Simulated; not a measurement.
# Gd2SeO2: parallel and opposed starts

Wanted: the moments of Gd2SeO2 and the energy of each order that was tried.

Calculated with an electronic-structure code; PBEsol with U = 6 eV on Gd f; plane-wave spin-polarised DFT, collinear, default PAW files, self-consistent single point.

Most raw output is cut from this account.

In doubt: couplings from runs with rigid moments are approximate, which bears on exchange couplings and what follows from them.

**1. The starting structure**

Symmetry: P-3m1, No. 164, trigonal system. Conventional cell: a = 3.873 Å, b = 3.873 Å, c = 6.854 Å, α = 90.00°, β = 90.00°, γ = 120.00°. Nearest to Gd lie 4 O at 2.26 to 2.32 Å and 3 Se at 2.99 Å. Nearest to Se lie 6 Gd at 2.99 Å. Nearest to O lie 4 Gd at 2.26 to 2.32 Å. Farther neighbours and most contacts between anions are not listed.

**2. Start 1: ferro ++**

The first start has every moment pointing the same way.

The input, input.yaml:

```yaml
crystal:
  lattice:
    - [3.873, 0.0, 0.0]
    - [-1.9365, 3.3541163889, 0.0]
    - [0.0, 0.0, 6.854]
  atoms:
    - { symbol: Gd, position: [0.3333333333, 0.6666666667, 0.29], spin: 7.0 }
    - { symbol: Gd, position: [0.6666666667, 0.3333333333, 0.71], spin: 7.0 }
    - { symbol: Se, position: [0.0, 0.0, 0.0] }
    - { symbol: O, position: [0.3333333333, 0.6666666667, 0.62] }
    - { symbol: O, position: [0.6666666667, 0.3333333333, 0.38] }
magnetization:
  spin_polarized: true
kpoints:
  mp_grid: { grid: [8, 8, 4] }
hamiltonian:
  xc: pbesol
  hubbard:
    sites: [{ species: Gd, l: f, u_eff: 6.0 }]
    projectors: ortho-atomic
scf:
  occupations: { method: fermi_dirac, width: 0.05 }
  lower_state_search: "off"
checkpoint:
  write: ground.run
  compress: false
  write_wavefunctions: false
  write_every: 100000
```

Command:

```sh
$ dft run input.yaml --threads 4 --pin off --max-ram 8192MiB --backend cpu --events-out ev --progress --plain --runs-dir out
```

Run time: 6 s. Hardware: 4 threads of Arm Neoverse V2, shared host; peak memory 0.6 GiB.

Site moment by atom:

```
atom  site moment (μB)
 Gd1              6.84
 Gd2              6.84
 Se3             -0.04
  O4             -0.04
  O5             -0.04
```

The run ends ferromagnetic, with moments up to 6.84 μB.

**3. Run 2 (antiferro +−)**

Opposed moments come next; the k mesh has the same density, so that energies compare.

Edit input.yaml of step 2 so:

```diff
@@ -7,3 +7,3 @@
     - { symbol: Gd, position: [0.3333333333, 0.6666666667, 0.29], spin: 7.0 }
-    - { symbol: Gd, position: [0.6666666667, 0.3333333333, 0.71], spin: 7.0 }
+    - { symbol: Gd, position: [0.6666666667, 0.3333333333, 0.71], spin: -7.0 }
     - { symbol: Se, position: [0.0, 0.0, 0.0] }
```

Elapsed: 8.3 s, on 4 threads; peak memory 0.58 GiB; 32 s of CPU time.

Site moment by atom:

```
atom  site moment (μB)
 Gd1              6.84
 Gd2             -6.84
 Se3              0.00
  O4              0.02
  O5             -0.02
```

The run ends antiferromagnetic, with moments up to 6.84 μB, 1.17 meV an atom below the first run in free energy.

**4. Run 3 (antiferro q=(0,1/2,0) +−−+)**

Wavevectors q are in fractions of the reciprocal vectors of the first cell as typed.

The cell is doubled to 10 atoms to hold this order.

input.yaml, the sections that differ from step 3:

```yaml
crystal:
  lattice:
    - [3.873, 0.0, 0.0]
    - [-3.873, 6.7082327778, 0.0]
    - [0.0, 0.0, 6.854]
  atoms:
    - { symbol: Gd, position: [0.3333333333, 0.3333333334, 0.29], spin: 7.0 }
    - { symbol: Gd, position: [0.3333333333, 0.8333333333, 0.29], spin: -7.0 }
    - { symbol: Gd, position: [0.6666666667, 0.1666666666, 0.71], spin: -7.0 }
    - { symbol: Gd, position: [0.6666666667, 0.6666666666, 0.71], spin: 7.0 }
    - { symbol: Se, position: [0.0, 0.0, 0.0] }
    - { symbol: Se, position: [0.0, 0.5, 0.0] }
    - { symbol: O, position: [0.3333333333, 0.3333333334, 0.62] }
    - { symbol: O, position: [0.3333333333, 0.8333333333, 0.62] }
    - { symbol: O, position: [0.6666666667, 0.1666666666, 0.38] }
    - { symbol: O, position: [0.6666666667, 0.6666666666, 0.38] }
kpoints:
  mp_grid: { grid: [8, 4, 4] }
# magnetization, hamiltonian, scf, checkpoint: as in step 3
```

The job ended after 38 s (4 threads; peak memory 1.7 GiB; 2.5 min of CPU time).

Site moment by atom:

```
atom  site moment (μB)
 Gd1              6.84
 Gd2             -6.84
 Gd3             -6.84
 Gd4              6.84
 Se5              0.01
 Se6             -0.01
  O7              0.00
  O8              0.00
  O9              0.00
 O10              0.00
```

The run ends antiferromagnetic, with moments up to 6.84 μB, 0.759 meV an atom below the first run in free energy.

**5. Order 4, typed as antiferro q=(0,1/2,1/2) +−−+**

The density is converged from the given moments; the state reached depends on that start.

This order needs a doubled cell of 10 atoms.

This run holds the same structure in another cell (c 6.854 → 7.873 Å, α 90.0 → 60.5°, β 90.0 → 104.2°).

input.yaml, the sections that differ from step 4:

```yaml
crystal:
  lattice:
    - [3.873, 0.0, 0.0]
    - [-3.873, 6.7082327778, 0.0]
    - [-1.9365, 3.3541163889, 6.854]
  atoms:
    - { symbol: Gd, position: [0.3333333333, 0.1883333334, 0.29], spin: 7.0 }
    - { symbol: Gd, position: [0.3333333333, 0.6883333333, 0.29], spin: -7.0 }
    - { symbol: Gd, position: [0.6666666667, 0.8116666666, 0.71], spin: -7.0 }
    - { symbol: Gd, position: [0.6666666667, 0.3116666666, 0.71], spin: 7.0 }
    - { symbol: Se, position: [0.0, 0.0, 0.0] }
    - { symbol: Se, position: [0.0, 0.5, 0.0] }
    - { symbol: O, position: [0.3333333333, 0.0233333333, 0.62] }
    - { symbol: O, position: [0.3333333333, 0.5233333333, 0.62] }
    - { symbol: O, position: [0.6666666667, 0.9766666666, 0.38] }
    - { symbol: O, position: [0.6666666667, 0.4766666666, 0.38] }
kpoints:
  mp_grid: { grid: [8, 8, 8] }
# magnetization, hamiltonian, scf, checkpoint: as in step 4
```

Run time: 1.8 min. Hardware: 4 threads; peak memory 3.9 GiB.

The run ends antiferromagnetic, with moments up to 6.84 μB, 1.31 meV an atom below the first run in free energy.

**6. Start 5: antiferro q=(0,1/2,0) +−+−**

The cell is doubled to 10 atoms to hold this order.

input.yaml, the sections that differ from step 5:

```yaml
crystal:
  lattice:
    - [3.873, 0.0, 0.0]
    - [-3.873, 6.7082327778, 0.0]
    - [0.0, 0.0, 6.854]
  atoms:
    - { symbol: Gd, position: [0.3333333333, 0.3333333334, 0.29], spin: 7.0 }
    - { symbol: Gd, position: [0.3333333333, 0.8333333333, 0.29], spin: -7.0 }
    - { symbol: Gd, position: [0.6666666667, 0.1666666666, 0.71], spin: 7.0 }
    - { symbol: Gd, position: [0.6666666667, 0.6666666666, 0.71], spin: -7.0 }
    - { symbol: Se, position: [0.0, 0.0, 0.0] }
    - { symbol: Se, position: [0.0, 0.5, 0.0] }
    - { symbol: O, position: [0.3333333333, 0.3333333334, 0.62] }
    - { symbol: O, position: [0.3333333333, 0.8333333333, 0.62] }
    - { symbol: O, position: [0.6666666667, 0.1666666666, 0.38] }
    - { symbol: O, position: [0.6666666667, 0.6666666666, 0.38] }
kpoints:
  mp_grid: { grid: [8, 4, 4] }
# magnetization, hamiltonian, scf, checkpoint: as in step 5
```

It took 39 s on 4 threads; peak memory 1.7 GiB; 2.5 min of CPU time.

The run ends antiferromagnetic, with moments up to 6.84 μB, 1.13 meV an atom below the first run in free energy.

**7. The states side by side**

Lowest of the starts tried; no proof of the ground state. Ranking, by row:

```
                 typed order        final state  order kept  energy over the lowest (meV an atom)  energy (meV a magnetic atom)  largest moment (μB)  net moment (μB a cell)  atoms
antiferro q=(0,1/2,1/2) +--+  antiferromagnetic         yes                                     0                             0                6.843                       0     10
                antiferro +-  antiferromagnetic         yes                                 0.137                         0.343                6.843                       0      5
  antiferro q=(0,1/2,0) +-+-  antiferromagnetic         yes                                 0.179                         0.448                6.843                       0     10
  antiferro q=(0,1/2,0) +--+  antiferromagnetic         yes                                 0.551                         1.378                6.841                       0     10
                    ferro ++      ferromagnetic         yes                                  1.31                         3.276                 6.84                      14      5
```

**8. Check by the couplings**

Couplings from a run on the lowest state (rigid moments), the nearest shells, then any above a tenth of the largest J:

```
 pair  distance (Å)  mean J (meV)  range within the shell (meV)
Gd–Gd          3.65        -0.233                             0
Gd–Gd          3.87        -0.137                        0.0055
Gd–Gd          4.56       -0.0575                             0
Gd–Gd          5.32      -0.00199                             0
Gd–Gd          5.98        -0.192                             0
Gd–Gd          6.58        4.5e-4                             0
Gd–Gd          6.71       0.00225                             0
Gd–Gd          6.85        8.6e-4                             0
```

With E = −Σ J e·e over ordered pairs, summed pair by pair out to 10.16 Å, the orders cost (meV a magnetic atom):

```
                 typed order  self-consistent  from the couplings
antiferro q=(0,1/2,1/2) +--+              0.0                 0.0
                antiferro +-              0.3                 0.4
  antiferro q=(0,1/2,0) +-+-              0.4                 0.5
  antiferro q=(0,1/2,0) +--+              1.4                 1.1
                    ferro ++              3.3                 3.3
```

**9. What came out**

```json
{
 "lowest state found": "antiferromagnetic (typed antiferro q=(0,1/2,1/2) +−−+)",
 "largest site moment in that state": "6.84 μB",
 "net moment a cell in that state": "0 μB",
 "next state": "antiferromagnetic, 0.343 meV a magnetic atom higher"
}
```

What this shows: Of the runs that finished, the antiferromagnetic state from the start «antiferro q=(0,1/2,1/2) +−−+» lies lowest, with moments up to 6.84 μB, 0.34 meV a magnetic atom below the next, another antiferromagnetic state. The two lowest states lie so close that the mesh, the functional or spin–orbit coupling could swap them. The moments on Gd change by no more than 1 % between the orders, so they keep their size. The couplings rank the orders as the self-consistent runs do; the largest miss is 0.323 meV, on an order at 1.38 meV.

Caveats: The k meshes of the cells are not all equivalent, which blurs small differences. Only 5 distinct collinear end states were compared; further patterns, canted and longer-period orders are not in the ranking. The cell is a database entry; whether it is the phase that this substance takes at low temperature was not checked, so the results belong to this structure alone. The program's own search for lower states was off in the run that this rests on. The 4f shell is half filled, so it carries no orbital moment to first order.

[Logs and program files are shortened in this print: banners, set-up blocks, solver, clock and traceback lines can be left out without a mark of their own.]

[Logs are printed without paths, hosts, clocks, repeated set-up lines and the standing remarks that a program may print on its own settings, such as how far it seeks lower states.]

[Hosts, paths, dates, database ids (printed as entryN), source tags and the programs' standing remarks are cut or masked in the printed files.]

[Where a cell is said to come from a database of computed structures, the database is the Materials Project.]
